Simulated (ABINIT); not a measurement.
# Beyond one shot: SnSe2 (P-3m1), part 2 of 2

Wanted: G0W0 and self-consistent gaps of SnSe2 (P-3m1), with the cost of the cycles.

ABINIT 10.8.3; PBEsol and many-body steps on it, plane waves. Known limits of the many-body steps: not at the basis limit; no spin-orbit coupling; coarse k mesh.

So far. Step 5 (evGW0, cycle 1): Against G0W0 in ABINIT (3×3×2 mesh, 140 bands, screening to 106.1 eV, Godby-Needs plasmon pole), the gap moves by +0.150 eV. This first cycle still uses the starting levels; it takes the full correction, at all points of the mesh, and its linearised value is 1.630 eV. Step 6 (evGW0, cycle 2): Against the cycle before, the gap moves by −0.093 eV.

### 7. evGW0, cycle 3

Level of this step: evGW0 on PBEsol, plane waves, norm-conserving pseudopotentials (ABINIT).

Contents of run.abi:

```
acell 3*1.0 Angstrom
rprim 
  3.810999999987 0.000000000003 0.000000000000
  -1.905499999996 3.300422813810 0.000000000000
  0.000000000000 0.000000000000 6.136000000000
ntypat 2
znucl 50 34
natom 3
typat 1 2 2
xred 
  0.000000000000 0.000000000000 0.000000000000
  0.333333333333 0.666666666667 0.249000000000
  0.666666666667 0.333333333333 0.751000000000
pp_dirpath "pseudos"
pseudos "Sn.upf, Se.upf"
ecut 48
ngkpt 3 3 2
nshiftk 1
shiftk 0 0 0
kptopt 1
chksymbreak 0
istwfk *1
occopt 1
irdwfk 1
optdriver 4
nband 140
gwcalctyp 10
ecutsigx 48
symsigma 1
nkptgw 6
kptgw 
  0.0000000000 0.0000000000 0.0000000000
  0.3333333333 0.0000000000 0.0000000000
  0.3333333333 0.3333333333 0.0000000000
  0.0000000000 0.0000000000 0.5000000000
  0.3333333333 0.0000000000 0.5000000000
  0.3333333333 0.3333333333 0.5000000000
bdgw 
  30 39
  30 39
  30 39
  30 39
  30 39
  30 39
ecuteps 3.9
irdscr 1
ppmodel 1
irdqps 1
indata_prefix "in"
outdata_prefix "out"
tmpdata_prefix "tmp"
```

On the command line:

```bash
> OMP_NUM_THREADS=1 mpirun -n 4 abinit run.abi > log
```

Numbers of over 12 decimals in the logs are rounded to 6 here.

The program printed:

```text
.Version 10.8.3 of ABINIT. v10.8.2 released Aug 2026.

 Symmetries : space group P-3 m 1 (#164); Bravais hP (primitive hexag.)
[... echo of the input left out ...]
== DATASET  1 ==================================================================
-   mpi_nproc: 4, omp_nthreads: 1 (-1 if OMP is not activated)

--- !DatasetInfo
iteration_state: {dtset: 1, }
dimensions: {natom: 3, nkpt: 6, mband: 140, nsppol: 1, nspinor: 1, nspden: 1, mpw: 8305, }
cutoff_energies: {ecut:  48.0, pawecutdg:  -1.0, }
[...]
.  kptgw no:  4; Maximum DeltaE = (   0.005   0.000) for band index:  7
.  kptgw no:  5; Maximum DeltaE = (   0.014   0.003) for band index: 10
.  kptgw no:  6; Maximum DeltaE = (  -0.009   0.001) for band index:  2

== END DATASET(S) ==============================================================
================================================================================

 -outvars: echo values of variables after computation  --------
           etotal      0.0000000000E+00
            nband         140
             nkpt           6
          spgroup         164
 [... the other variables as echoed above ...]

 Calculation completed.
```

Elapsed: 53 s, on 4 MPI ranks of Arm Neoverse V1, shared host; peak memory 1.7 GiB.

Numbers from this step:

| Property | Result |
| --- | --- |
| quasiparticle gap on the mesh | 1.697 eV |
| gap of the density functional on the mesh | 1.003 eV |
| k of the valence top | 0, 0, 0 |
| k of the conduction bottom | 0, 0, 0 |
| least direct quasiparticle gap on the computed points | 1.697 eV |

Against the cycle before, the gap moves by +0.010 eV.

### 8. Screening, 3×3×2 mesh, 140 bands, screening to 106.1 eV

This step: RPA screening on PBEsol, plane waves, norm-conserving pseudopotentials.

Contents of run.abi:

```
acell 3*1.0 Angstrom
rprim 
  3.810999999987 0.000000000003 0.000000000000
  -1.905499999996 3.300422813810 0.000000000000
  0.000000000000 0.000000000000 6.136000000000
ntypat 2
znucl 50 34
natom 3
typat 1 2 2
xred 
  0.000000000000 0.000000000000 0.000000000000
  0.333333333333 0.666666666667 0.249000000000
  0.666666666667 0.333333333333 0.751000000000
pp_dirpath "pseudos"
pseudos "Sn.upf, Se.upf"
ecut 48
ngkpt 3 3 2
nshiftk 1
shiftk 0 0 0
kptopt 1
chksymbreak 0
istwfk *1
occopt 1
irdwfk 1
optdriver 3
nband 140
ecuteps 3.9
inclvkb 2
awtr 1
symchi 1
gwcalctyp 10
mbpt_sciss 0.754 eV
nqptdm 1
qptdm 
  0 0 0
indata_prefix "in"
outdata_prefix "out"
tmpdata_prefix "tmp"
```

The program printed:

```text
.Version 10.8.3 of ABINIT. v10.8.2 released Aug 2026.

 Symmetries : space group P-3 m 1 (#164); Bravais hP (primitive hexag.)
[... echo of the input left out ...]
== DATASET  1 ==================================================================
-   mpi_nproc: 4, omp_nthreads: 1 (-1 if OMP is not activated)

--- !DatasetInfo
iteration_state: {dtset: 1, }
dimensions: {natom: 3, nkpt: 6, mband: 140, nsppol: 1, nspinor: 1, nspden: 1, mpw: 8305, }
cutoff_energies: {ecut:  48.0, pawecutdg:  -1.0, }
electrons: {nelect:   7.00000000E+01, charge:   0.00000000E+00, occopt:   1.00000000E+00, tsmear:   1.00000000E-02, }

 SCREENING: Calculation of the susceptibility and dielectric matrices

 Based on a program developped by R.W. Godby, V. Olevano, G. Onida, and L. Reining.
 Incorporated in ABINIT by V. Olevano, G.-M. Rignanese, and M. Torrent.
.Using double precision arithmetic ; gwpc =  8

[... cell and pseudopotentials left out ...]
--------------------------------------------------------------------------------

 ==== K-mesh for the wavefunctions ====
 Number of points in the irreducible wedge :     6
[... list of points left out ...]
 Together with 12 symmetry operations and time-reversal symmetry
 yields    18 points in the full Brillouin Zone.

 ==== Q-mesh for the screening function ====
 Number of points in the irreducible wedge :     6
[... list of points left out ...]
 Together with 12 symmetry operations and time-reversal symmetry
 yields    18 points in the full Brillouin Zone.

 setmesh: FFT mesh size selected  =    25x   25x   48
          total number of points  =        30000

 vcoul_init : cutoff-mode = AUXILIARY_FUNCTION
 q-points for optical limit:   1
     1)      0.000010    0.000020    0.000030

 Dielectric matrix will be calculated only for some
 selected q points provided by the user through the input variables
 nqptdm and qptdm

- screening: taking advantage of time-reversal symmetry
- Maximum band index for partially occupied states nbvw = 35
- Remaining bands to be divided among processors   nbcw = 105
- Number of bands treated by each node ~26

 rdqps: reading QP wavefunctions of the previous step
        looking for file in_QPS
 file not found, 1st iteration initialized with KS eigenelements

 screening : performing a first self-consistency
 update of the energies in W by a scissor operator
 applying a scissor operator of [eV] :   0.754

 Number of electrons calculated from density =   70.0000; Expected =   70.0000
 average of density, n =  0.134403
 r_s =    1.2111
 omega_plasma =   35.3638 [eV]

 calculating chi0 at frequencies [eV] :
  1    0.000000E+00    0.000000E+00
  2    0.000000E+00    3.536384E+01

--------------------------------------------------------------------------------
  q-point number  1        q = ( 0.000000, 0.000000, 0.000000) [r.l.u.]
--------------------------------------------------------------------------------
[... chi0 elements left out ...]
 For q-point:  0.000010 0.000020 0.000030
  dielectric constant =  16.9069
  dielectric constant without local fields =  18.9660

  Average fulfillment of the sum rule on Im[epsilon] for q-point    1 :     39.18  [%]
[... wings left out ...]
== END DATASET(S) ==============================================================
================================================================================

 -outvars: echo values of variables after computation  --------
           etotal      0.0000000000E+00
            nband         140
             nkpt           6
          spgroup         164
 [... the other variables as echoed above ...]

 Calculation completed.
```

Wall time 27 s (4 MPI ranks); peak memory 1.2 GiB; 1.8 min of CPU time.

Numbers from this step:

```yaml
eps_infinity_with_local_fields_on_this_mesh_along_the_program_s_q_direction: 16.91
the_same_without_local_fields: 18.97
plasma_frequency: 35.36 eV
plane_waves_in_the_screening_matrix: 197
```

This screening uses the functional's bands under a rigid shift, the mean opening of the cycle before.

### 9. Screening, 3×3×2 mesh, 140 bands, screening to 106.1 eV

This step: RPA screening on PBEsol from quasiparticle energies, plane waves, norm-conserving pseudopotentials.

Changes to run.abi since step 8:

```diff
@@ -30,7 +30,11 @@
 symchi 1
+irdqps 1
 gwcalctyp 10
-mbpt_sciss 0.754 eV
-nqptdm 1
+nqptdm 5
 qptdm 
-  0 0 0
+  0.3333333333 0.0000000000 0.0000000000
+  0.3333333333 0.3333333333 0.0000000000
+  0.0000000000 0.0000000000 0.5000000000
+  0.3333333333 0.0000000000 0.5000000000
+  0.3333333333 0.3333333333 0.5000000000
 indata_prefix "in"
```

Contents of mrgscr.stdin:

```
2
merged
q0_SCR
out_SCR
1
```

On the command line:

```bash
> OMP_NUM_THREADS=1 mpirun -n 4 abinit run.abi > log; mrgscr < mrgscr.stdin
```

The program printed:

```text
.Version 10.8.3 of ABINIT. v10.8.2 released Aug 2026.

 Symmetries : space group P-3 m 1 (#164); Bravais hP (primitive hexag.)
[... echo of the input left out ...]
== DATASET  1 ==================================================================
-   mpi_nproc: 4, omp_nthreads: 1 (-1 if OMP is not activated)

--- !DatasetInfo
iteration_state: {dtset: 1, }
dimensions: {natom: 3, nkpt: 6, mband: 140, nsppol: 1, nspinor: 1, nspden: 1, mpw: 8305, }
cutoff_energies: {ecut:  48.0, pawecutdg:  -1.0, }
[...]
q-point number  1        q = ( 0.333333, 0.000000, 0.000000) [r.l.u.]
--------------------------------------------------------------------------------
[... chi0 elements left out ...]
  Average fulfillment of the sum rule on Im[epsilon] for q-point    2 :     41.64  [%]

--------------------------------------------------------------------------------
  q-point number  2        q = ( 0.333333, 0.333333, 0.000000) [r.l.u.]
--------------------------------------------------------------------------------
[... chi0 elements left out ...]
  Average fulfillment of the sum rule on Im[epsilon] for q-point    3 :     40.05  [%]

 [... 3 further q-points ...]
```

Wall time 30 s (4 MPI ranks); peak memory 1.1 GiB; 2 min of CPU time.

Numbers from this step:

```yaml
plasma_frequency: 35.36 eV
plane_waves_in_the_screening_matrix: 197
```

This screening reads the quasiparticle levels of the cycle before.

### 10. evGW, cycle 1

This step: evGW on PBEsol, plane waves, norm-conserving pseudopotentials.

Changes to run.abi since step 9:

```diff
@@ -24,12 +24,10 @@
 irdwfk 1
-optdriver 3
+optdriver 4
 nband 140
-ecuteps 3.9
-inclvkb 2
-awtr 1
-symchi 1
-irdqps 1
 gwcalctyp 10
-nqptdm 5
-qptdm 
+ecutsigx 48
+symsigma 1
+nkptgw 6
+kptgw 
+  0.0000000000 0.0000000000 0.0000000000
   0.3333333333 0.0000000000 0.0000000000
@@ -39,2 +37,13 @@
   0.3333333333 0.3333333333 0.5000000000
+bdgw 
+  30 39
+  30 39
+  30 39
+  30 39
+  30 39
+  30 39
+ecuteps 3.9
+irdscr 1
+ppmodel 1
+irdqps 1
 indata_prefix "in"
```

On the command line:

```bash
> OMP_NUM_THREADS=1 mpirun -n 4 abinit run.abi > log
```

The program printed:

```text
.Version 10.8.3 of ABINIT. v10.8.2 released Aug 2026.

 Symmetries : space group P-3 m 1 (#164); Bravais hP (primitive hexag.)
[... echo of the input left out ...]
== DATASET  1 ==================================================================
-   mpi_nproc: 4, omp_nthreads: 1 (-1 if OMP is not activated)

--- !DatasetInfo
iteration_state: {dtset: 1, }
dimensions: {natom: 3, nkpt: 6, mband: 140, nsppol: 1, nspinor: 1, nspden: 1, mpw: 8305, }
cutoff_energies: {ecut:  48.0, pawecutdg:  -1.0, }
[...]
.  kptgw no:  4; Maximum DeltaE = (  -0.052  -0.000) for band index:  2
.  kptgw no:  5; Maximum DeltaE = (  -0.091   0.000) for band index:  1
.  kptgw no:  6; Maximum DeltaE = (  -0.058   0.012) for band index:  1

== END DATASET(S) ==============================================================
================================================================================

 -outvars: echo values of variables after computation  --------
           etotal      0.0000000000E+00
            nband         140
             nkpt           6
          spgroup         164
 [... the other variables as echoed above ...]

 Calculation completed.
```

The job ended after 54 s (4 MPI ranks; peak memory 1.7 GiB).

Numbers from this step:

| Property | Result |
| --- | --- |
| quasiparticle gap on the mesh | 1.792 eV |
| gap of the density functional on the mesh | 1.003 eV |
| k of the valence top | 0, 0, 0 |
| k of the conduction bottom | 0, 0, 0 |
| least direct quasiparticle gap on the computed points | 1.792 eV |

Against G0W0 in ABINIT (3×3×2 mesh, 140 bands, screening to 106.1 eV, Godby-Needs plasmon pole), the gap moves by +0.162 eV.

### 11. Screening, 3×3×2 mesh, 140 bands, screening to 106.1 eV

This step: RPA screening on PBEsol, plane waves, norm-conserving pseudopotentials.

Contents of run.abi:

```
acell 3*1.0 Angstrom
rprim 
  3.810999999987 0.000000000003 0.000000000000
  -1.905499999996 3.300422813810 0.000000000000
  0.000000000000 0.000000000000 6.136000000000
ntypat 2
znucl 50 34
natom 3
typat 1 2 2
xred 
  0.000000000000 0.000000000000 0.000000000000
  0.333333333333 0.666666666667 0.249000000000
  0.666666666667 0.333333333333 0.751000000000
pp_dirpath "pseudos"
pseudos "Sn.upf, Se.upf"
ecut 48
ngkpt 3 3 2
nshiftk 1
shiftk 0 0 0
kptopt 1
chksymbreak 0
istwfk *1
occopt 1
irdwfk 1
optdriver 3
nband 140
ecuteps 3.9
inclvkb 2
awtr 1
symchi 1
gwcalctyp 10
mbpt_sciss 0.855 eV
nqptdm 1
qptdm 
  0 0 0
indata_prefix "in"
outdata_prefix "out"
tmpdata_prefix "tmp"
```

The program printed:

```text
.Version 10.8.3 of ABINIT. v10.8.2 released Aug 2026.

 Symmetries : space group P-3 m 1 (#164); Bravais hP (primitive hexag.)
[... echo of the input left out ...]
== DATASET  1 ==================================================================
-   mpi_nproc: 4, omp_nthreads: 1 (-1 if OMP is not activated)

--- !DatasetInfo
iteration_state: {dtset: 1, }
dimensions: {natom: 3, nkpt: 6, mband: 140, nsppol: 1, nspinor: 1, nspden: 1, mpw: 8305, }
cutoff_energies: {ecut:  48.0, pawecutdg:  -1.0, }
[...]
[... chi0 elements left out ...]
 For q-point:  0.000010 0.000020 0.000030
  dielectric constant =  16.4407
  dielectric constant without local fields =  18.4209

  Average fulfillment of the sum rule on Im[epsilon] for q-point    1 :     39.31  [%]
[... wings left out ...]
== END DATASET(S) ==============================================================
================================================================================

 -outvars: echo values of variables after computation  --------
           etotal      0.0000000000E+00
            nband         140
             nkpt           6
          spgroup         164
 [... the other variables as echoed above ...]

 Calculation completed.
```

It took 28 s on 4 MPI ranks; peak memory 1.2 GiB; 1.9 min of CPU time.

Numbers from this step:

| Property | Result |
| --- | --- |
| ε∞ with local fields, on this mesh, along the program's q direction | 16.44 |
| the same without local fields | 18.42 |
| plasma frequency | 35.36 eV |
| plane waves in the screening matrix | 197 |

This screening uses the functional's bands under a rigid shift, the mean opening of the cycle before.

### 12. Screening, 3×3×2 mesh, 140 bands, screening to 106.1 eV

This step: RPA screening on PBEsol from quasiparticle energies, plane waves, norm-conserving pseudopotentials.

Changes to run.abi since step 11:

```diff
@@ -30,7 +30,11 @@
 symchi 1
+irdqps 1
 gwcalctyp 10
-mbpt_sciss 0.855 eV
-nqptdm 1
+nqptdm 5
 qptdm 
-  0 0 0
+  0.3333333333 0.0000000000 0.0000000000
+  0.3333333333 0.3333333333 0.0000000000
+  0.0000000000 0.0000000000 0.5000000000
+  0.3333333333 0.0000000000 0.5000000000
+  0.3333333333 0.3333333333 0.5000000000
 indata_prefix "in"
```

mrgscr.stdin is that of step 9.

On the command line:

```bash
> OMP_NUM_THREADS=1 mpirun -n 4 abinit run.abi > log; mrgscr < mrgscr.stdin
```

The program printed:

```text
.Version 10.8.3 of ABINIT. v10.8.2 released Aug 2026.

 Symmetries : space group P-3 m 1 (#164); Bravais hP (primitive hexag.)
[... echo of the input left out ...]
== DATASET  1 ==================================================================
-   mpi_nproc: 4, omp_nthreads: 1 (-1 if OMP is not activated)

--- !DatasetInfo
iteration_state: {dtset: 1, }
dimensions: {natom: 3, nkpt: 6, mband: 140, nsppol: 1, nspinor: 1, nspden: 1, mpw: 8305, }
cutoff_energies: {ecut:  48.0, pawecutdg:  -1.0, }
[...]
q-point number  1        q = ( 0.333333, 0.000000, 0.000000) [r.l.u.]
--------------------------------------------------------------------------------
[... chi0 elements left out ...]
  Average fulfillment of the sum rule on Im[epsilon] for q-point    2 :     41.79  [%]

--------------------------------------------------------------------------------
  q-point number  2        q = ( 0.333333, 0.333333, 0.000000) [r.l.u.]
--------------------------------------------------------------------------------
[... chi0 elements left out ...]
  Average fulfillment of the sum rule on Im[epsilon] for q-point    3 :     40.16  [%]

 [... 3 further q-points ...]
```

It took 31 s on 4 MPI ranks; peak memory 1.1 GiB; 2.1 min of CPU time.

This step gave:

```yaml
plasma_frequency: 35.36 eV
plane_waves_in_the_screening_matrix: 197
```

This screening reads the quasiparticle levels of the cycle before.

### 13. evGW, cycle 2

This step: evGW on PBEsol, plane waves, norm-conserving pseudopotentials.

Changes to run.abi since step 12:

```diff
@@ -24,12 +24,10 @@
 irdwfk 1
-optdriver 3
+optdriver 4
 nband 140
-ecuteps 3.9
-inclvkb 2
-awtr 1
-symchi 1
-irdqps 1
 gwcalctyp 10
-nqptdm 5
-qptdm 
+ecutsigx 48
+symsigma 1
+nkptgw 6
+kptgw 
+  0.0000000000 0.0000000000 0.0000000000
   0.3333333333 0.0000000000 0.0000000000
@@ -39,2 +37,13 @@
   0.3333333333 0.3333333333 0.5000000000
+bdgw 
+  30 39
+  30 39
+  30 39
+  30 39
+  30 39
+  30 39
+ecuteps 3.9
+irdscr 1
+ppmodel 1
+irdqps 1
 indata_prefix "in"
```

On the command line:

```bash
> OMP_NUM_THREADS=1 mpirun -n 4 abinit run.abi > log
```

The program printed:

```text
.Version 10.8.3 of ABINIT. v10.8.2 released Aug 2026.

 Symmetries : space group P-3 m 1 (#164); Bravais hP (primitive hexag.)
[... echo of the input left out ...]
== DATASET  1 ==================================================================
-   mpi_nproc: 4, omp_nthreads: 1 (-1 if OMP is not activated)

--- !DatasetInfo
iteration_state: {dtset: 1, }
dimensions: {natom: 3, nkpt: 6, mband: 140, nsppol: 1, nspinor: 1, nspden: 1, mpw: 8305, }
cutoff_energies: {ecut:  48.0, pawecutdg:  -1.0, }
[...]
.  kptgw no:  4; Maximum DeltaE = (   0.006  -0.000) for band index:  9
.  kptgw no:  5; Maximum DeltaE = (  -0.002   0.001) for band index:  2
.  kptgw no:  6; Maximum DeltaE = (  -0.016   0.000) for band index:  2

== END DATASET(S) ==============================================================
================================================================================

 -outvars: echo values of variables after computation  --------
           etotal      0.0000000000E+00
            nband         140
             nkpt           6
          spgroup         164
 [... the other variables as echoed above ...]

 Calculation completed.
```

The job ended after 54 s (4 MPI ranks; peak memory 1.7 GiB).

This step gave:

```yaml
quasiparticle_gap_on_the_mesh: 1.797 eV
gap_of_the_density_functional_on_the_mesh: 1.003 eV
k_of_the_valence_top: 0, 0, 0
k_of_the_conduction_bottom: 0, 0, 0
least_direct_quasiparticle_gap_on_the_computed_points: 1.797 eV
```

Against the cycle before, the gap moves by +0.005 eV.

### 14. The runs together

Times are wall times on 4 MPI ranks of Arm Neoverse V1, shared host, good to a factor of about two. A run's time includes the screening step that it read.

```tsv
run	mesh	bands	screening cutoff (eV)	DFT gap (eV)	gap on the mesh (eV)	direct (eV)	ε∞ used	time
G0W0	3×3×2	140	106.1	1.003	1.630	1.630	22.02	61 s
evGW0, cycle 1	3×3×2	140	106.1	1.003	1.780	1.780	22.02	1.7 min
evGW0, cycle 2	3×3×2	140	106.1	1.003	1.687	1.687	22.02	1.7 min
evGW0, cycle 3	3×3×2	140	106.1	1.003	1.697	1.697	22.02	1.8 min
evGW, cycle 1	3×3×2	140	106.1	1.003	1.792	1.792	16.91	1.8 min
evGW, cycle 2	3×3×2	140	106.1	1.003	1.797	1.797	16.44	1.9 min
```

### 15. Summary of results

```
G0W0           : 1.630 eV
evGW0, cycle 1 : 1.780 eV
evGW0, cycle 2 : 1.687 eV
evGW0, cycle 3 : 1.697 eV
evGW, cycle 1  : 1.792 eV
evGW, cycle 2  : 1.797 eV
known limits   : not at the basis limit; no spin-orbit coupling; coarse k mesh
```

**Reading.** Only the bands that the input lists are updated; the others, empty or deep, keep the functional's energies or take a rigid shift. The evGW loop starts from the last levels of evGW0, so its cycles and time come on top of those. evGW0 ends at 1.70 eV, +0.07 eV from G0W0, after 3 cycles that took 2.6 min beside the first screening; the last moved the gap by 0.010 eV. evGW ends at 1.80 eV, +0.17 eV from G0W0, after 2 cycles that took 3.7 min beside the first screening; the last moved the gap by 0.005 eV. The first cycle of evGW0 takes the full correction, without the factor Z, so it overshoots the one-shot value. Against experiment, by evGW, cycle 2: the gap of 1.80 eV lies +0.59 eV from the measured 1.21 ± 0.04 eV (electronic, 77.6 K, 2018); the gap of 1.80 eV lies +0.80 eV from the measured 1 eV (indirect, quoted 2018); the direct gap of 1.80 eV lies +0.59 eV from the measured 1.207 eV (exciton, 300 K, 2021). An exciton line or allowed optical edge lies below the quasiparticle gap by the binding energy; a forbidden edge can push the onset above it. These are gaps on the mesh, at modest bands and cutoff. The calculation has static nuclei and no excitons; a measured gap holds zero-point and thermal motion, which mostly lowers it. Bands and cutoff are finite, so the gap is not at the basis limit. The miss can reach some tenths of an eV and take either sign; the mesh is an error of its own. A denser mesh or path gives a starting gap of 0.67 eV: the GW mesh misses a band edge, so its gaps are not the fundamental one. The 3×3×2 mesh is coarse for this cell, which bears on the long-range parts of exchange and screening. In the updated screening the q = 0 part is built from Kohn-Sham bands under a rigid shift, the other q from the quasiparticle levels. The many-body steps are scalar-relativistic: spin-orbit coupling is not in them.

[Paths, hosts, dates, memory and timing lines, banners, echoed tables and standing remarks are left out of the program output.]

[Logs are printed without paths, hosts, clocks, repeated set-up lines and the standing remarks that a program may print on its own settings, such as how far it seeks lower states.]

[Runs of the session that timed out or met a known fault of the program may be left out.]

[Hosts, paths, dates, database ids (printed as entryN), source tags and the programs' standing remarks are cut or masked in the printed files.]

[G0W0 gaps are taken among the corrected bands and points alone; a level outside them can change the order at an edge.]

[Where the unnamed code stands beside ABINIT at settings called matched, ABINIT's density can come from a denser mesh and the files from another edition; pairs whose starting gaps differed by over 0.03 eV were left out, so agreement reads better than it is.]
